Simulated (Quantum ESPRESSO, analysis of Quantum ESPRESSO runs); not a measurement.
## Ni on the Ga site in GaAs: charge-transition level, PBE (Quantum ESPRESSO)

How near does this set-up come to the measured charge-transition level? Subject: Ni on the Ga site in GaAs. Set-up: PBE, GBRV 1.5 PBE, cutoffs x 0.3, 32-site cell, PBE lattice, k: the single point 1/4 1/4 1/4 then 2x2x2 shifted, dielectric constants 10.9 and 12.9 (handbook). The model is a cell of 32 host atoms with 1 Ga taken out and 1 Ni put in. The level is the Fermi energy at which two charge states have equal formation energy, after a correction for the images of the charge.

What was measured. (0/-1) level above the valence-band top: 0.22 eV (quoted in “First-principles investigation of the assumptions underlying model-Hamiltonian approaches to ferromagnetism of 3d impurities in III-V semiconductors”, 2004, Priya Mahadevan and Alex Zunger, quoting earlier work (2003)). (-1/-2) level above the valence-band top: 1.13 eV (quoted in “First-principles investigation of the assumptions underlying model-Hamiltonian approaches to ferromagnetism of 3d impurities in III-V semiconductors”, 2004, Priya Mahadevan and Alex Zunger, quoting earlier work (2003)). The runs below try to reproduce this.

Main program and level: Quantum ESPRESSO 7.5; Quantum ESPRESSO plane-wave DFT, PBE, GBRV 1.5 PBE potentials; relaxation of all atoms of a defect supercell.

Report form: the programs' logs are mostly left out.

### 1. Set-up

The cell holds 32 atoms: 15 Ga, 1 Ni and 16 As. Cell: a = 7.921 Å, b = 7.921 Å, c = 7.921 Å, α = 109.5°, β = 109.5°, γ = 109.5°. It derives from GaAs (space group F-43m). Nearest the centre at fractional (0.250, 0.500, 0.250): Ni7 at 0.05 Å, As19 at 1.94 Å, As23 at 1.95 Å, As22 at 1.95 Å, As28 at 1.99 Å, Ga1 at 3.19 Å, Ga6 at 3.20 Å, Ga2 at 3.20 Å.

The host's primitive cell comes from a first run (Quantum ESPRESSO plane-wave DFT, PBE, GBRV 1.5 PBE potentials; relaxation of cell and atoms of a defect-free cell): vectors of 3.234, 3.234 and 3.234 Å. That is 11.96 Å³ an atom, 47.1 % under the diffraction cell's volume. The supercell is built on it.

### 2. Relaxation, charge 0

Every later number rests on the structure around the defect, so the atoms are relaxed at the host's lattice first.

pw.in

```
&CONTROL
  calculation = 'relax'
  prefix = 'pwscf'
  outdir = './tmp'
  pseudo_dir = './pseudo'
  tprnfor = .true.
  disk_io = 'low'
  nstep = 70
  forc_conv_thr = 0.00078
  etot_conv_thr = 0.0001
/
&SYSTEM
  ibrav = 0
  nat = 32
  ntyp = 3
  ecutwfc = 14
  ecutrho = 108
  nbnd = 197
  occupations = 'smearing'
  smearing = 'fd'
  degauss = 0.00073499
  nspin = 2
  starting_magnetization(1) = 0.0263
  starting_magnetization(2) = 0.0278
  starting_magnetization(3) = 0.1
  tot_magnetization = 3
  nosym = .true.
/
&ELECTRONS
  conv_thr = 3d-08
  electron_maxstep = 100
  mixing_beta = 0.3
/
&IONS
  ion_dynamics = 'bfgs'
/
ATOMIC_SPECIES
Ga    69.7230 ga_pbe_v1.4.uspp.F.UPF
Ni    58.6934 ni_pbe_v1.4.uspp.F.UPF
As    74.9216 as_pbe_v1.uspp.F.UPF
CELL_PARAMETERS angstrom
  -4.5732571362    4.5732571362   -4.5732571362
   4.5732571362    4.5732571362    4.5732571362
   4.5732571362   -4.5732571362   -4.5732571362
ATOMIC_POSITIONS crystal
Ga     0.0023575946    0.0061747944    0.0065794025
Ga    -0.0018468914    0.2512406142    0.7555778393
Ga     0.0026040499    0.4954364505    0.5015243349
Ga    -0.0013132701    0.7559017923    0.2508506227
Ga     0.2474183659    0.0045143526    0.7483106486
Ga     0.2450394461    0.2493060327    0.4935760702
Ni     0.2454288400    0.5029485763    0.2507088330
Ga     0.2479607014    0.7428512970   -0.0049811433
[... 20 atom lines left out ...]
As     0.7471289098    0.0007114698   -0.0062200093
As     0.7476789882    0.2552179979    0.7512628197
As     0.7542345430    0.4973996424    0.5033920169
As     0.7487806007    0.7429325519    0.2485734677
K_POINTS crystal
1
0.25 0.25 0.25 1.0
```

The run is started by

```bash
$ OMP_NUM_THREADS=1 mpirun -n 8 pw.x -in pw.in > pw.out
```

The job ended after 13 min (8 MPI ranks of Arm Neoverse V2, shared host; peak memory 0.66 GiB; 1.8 h of CPU time).

The run converged, but on settings that a careful run would not use, so its numbers are not the defect's.

### 3. Single point, charge 0

The relaxed structure is kept, and the final numbers are taken at the final level and k-points.

This step: Quantum ESPRESSO plane-wave DFT, PBE, GBRV 1.5 PBE potentials; single point of a defect supercell.

pw.in

```
&CONTROL
  calculation = 'scf'
  prefix = 'pwscf'
  outdir = './tmp'
  pseudo_dir = './pseudo'
  tprnfor = .true.
  disk_io = 'low'
/
&SYSTEM
  ibrav = 0
  nat = 32
  ntyp = 3
  ecutwfc = 14
  ecutrho = 108
  nbnd = 197
  occupations = 'smearing'
  smearing = 'fd'
  degauss = 0.00073499
  nspin = 2
  starting_magnetization(1) = 0.0263
  starting_magnetization(2) = 0.0278
  starting_magnetization(3) = 0.1
  tot_magnetization = 3
  nosym = .true.
/
&ELECTRONS
  conv_thr = 3d-08
  electron_maxstep = 100
  mixing_beta = 0.3
/
ATOMIC_SPECIES
Ga    69.7230 ga_pbe_v1.4.uspp.F.UPF
Ni    58.6934 ni_pbe_v1.4.uspp.F.UPF
As    74.9216 as_pbe_v1.uspp.F.UPF
CELL_PARAMETERS angstrom
  -4.5732571362    4.5732571362   -4.5732571362
   4.5732571362    4.5732571362    4.5732571362
   4.5732571362   -4.5732571362   -4.5732571362
ATOMIC_POSITIONS crystal
Ga     0.0341118212    0.0343499499   -0.0470858296
Ga    -0.0819130153    0.2091993129    0.7475417192
Ga     0.0351673168    0.5357511004    0.4568852205
[... 3 atom lines left out ...]
Ni     0.3351773405    0.5818323508    0.2800357127
Ga     0.2078124663    0.6651174432    0.0086769010
[... 1 atom line left out ...]
Ga     0.4177872382    0.2097867661    0.2468309158
[... 5 atom lines left out ...]
Ga     0.6990826385    0.6663215145    0.4973586234
[... 2 atom lines left out ...]
As    -0.0420870542    0.4515834552    0.0412370093
[... 1 atom line left out ...]
As     0.2931813863   -0.1858786465    0.4741735723
As     0.1042158179    0.3183064729    0.2560266902
As     0.2927045633    0.3449119007    0.0053949613
[... 3 atom lines left out ...]
As     0.4520210074    0.4547184176    0.5324078894
[... 4 atom lines left out ...]
As     0.5805547128    0.7915319539    0.2634699774
K_POINTS automatic
2 2 2 1 1 1
```

pp_potential.in

```
&INPUTPP
  prefix = 'pwscf'
  outdir = './tmp'
  filplot = 'potential.dat'
  plot_num = 11
/
&PLOT
  nfile = 1
  filepp(1) = 'potential.dat'
  iflag = 3
  output_format = 6
  fileout = 'potential.cube'
/
```

The run is started by

```bash
$ OMP_NUM_THREADS=1 mpirun -n 8 pw.x -nk 2 -in pw.in > pw.out
$ OMP_NUM_THREADS=1 mpirun -n 8 pp.x -in pp_potential.in > pp_potential.out
```

Run time: 43 s. Hardware: 8 MPI ranks; peak memory 0.75 GiB; 5.7 min of CPU time.

The run converged, but on settings that a careful run would not use, so its numbers are not the defect's.

### 4. Relaxation, charge −1

pw.in

```
&CONTROL
  calculation = 'relax'
  prefix = 'pwscf'
  outdir = './tmp'
  pseudo_dir = './pseudo'
  tprnfor = .true.
  disk_io = 'low'
  nstep = 70
  forc_conv_thr = 0.00078
  etot_conv_thr = 0.0001
/
&SYSTEM
  ibrav = 0
  nat = 32
  ntyp = 3
  ecutwfc = 14
  ecutrho = 108
  nbnd = 197
  occupations = 'smearing'
  smearing = 'fd'
  degauss = 0.00073499
  nspin = 2
  starting_magnetization(1) = 0.0263
  starting_magnetization(2) = 0.0278
  starting_magnetization(3) = 0.1
  tot_magnetization = 2
  tot_charge = -1
  nosym = .true.
/
&ELECTRONS
  conv_thr = 3d-08
  electron_maxstep = 100
  mixing_beta = 0.3
/
&IONS
  ion_dynamics = 'bfgs'
/
ATOMIC_SPECIES
Ga    69.7230 ga_pbe_v1.4.uspp.F.UPF
Ni    58.6934 ni_pbe_v1.4.uspp.F.UPF
As    74.9216 as_pbe_v1.uspp.F.UPF
CELL_PARAMETERS angstrom
  -4.5732571362    4.5732571362   -4.5732571362
   4.5732571362    4.5732571362    4.5732571362
   4.5732571362   -4.5732571362   -4.5732571362
ATOMIC_POSITIONS crystal
Ga     0.0023575946    0.0061747944    0.0065794025
Ga    -0.0018468914    0.2512406142    0.7555778393
[... 3 atom lines left out ...]
Ga     0.2450394461    0.2493060327    0.4935760702
Ni     0.2454288400    0.5029485763    0.2507088330
Ga     0.2479607014    0.7428512970   -0.0049811433
Ga     0.5045536523   -0.0029865803    0.4993411286
Ga     0.4960711177    0.2501053717    0.2537995052
[... 5 atom lines left out ...]
Ga     0.7461178006    0.7513045226    0.5036610797
[... 2 atom lines left out ...]
As     0.0033133177    0.4965600027    0.2468859642
[... 2 atom lines left out ...]
As     0.2441308921    0.2512769438    0.2495248201
As     0.2437896404    0.4964959775    0.0005022794
[... 4 atom lines left out ...]
As     0.5051111862    0.7484488539    0.4984596145
[... 3 atom lines left out ...]
As     0.7487806007    0.7429325519    0.2485734677
K_POINTS crystal
1
0.25 0.25 0.25 1.0
```

The run is started by

```bash
$ OMP_NUM_THREADS=1 mpirun -n 8 pw.x -in pw.in > pw.out
```

It took 16 min on 8 MPI ranks; peak memory 0.66 GiB.

The relaxation stopped after 70 steps with forces still over the tolerance.

### 5. Outcome

The charge-transition level was not obtained, because the step “relaxation, charge −1” did not converge.

[Logs are printed without paths, hosts, clocks, repeated set-up lines and the standing remarks that a program may print on its own settings, such as how far it seeks lower states.]

[Hosts, paths, dates, database ids (printed as entryN), source tags and the programs' standing remarks are cut or masked in the printed files.]

[For some hosts the program warned that the k-mesh of the response run may be too coarse for force constants and the static dielectric constant; such warnings are not shown here.]
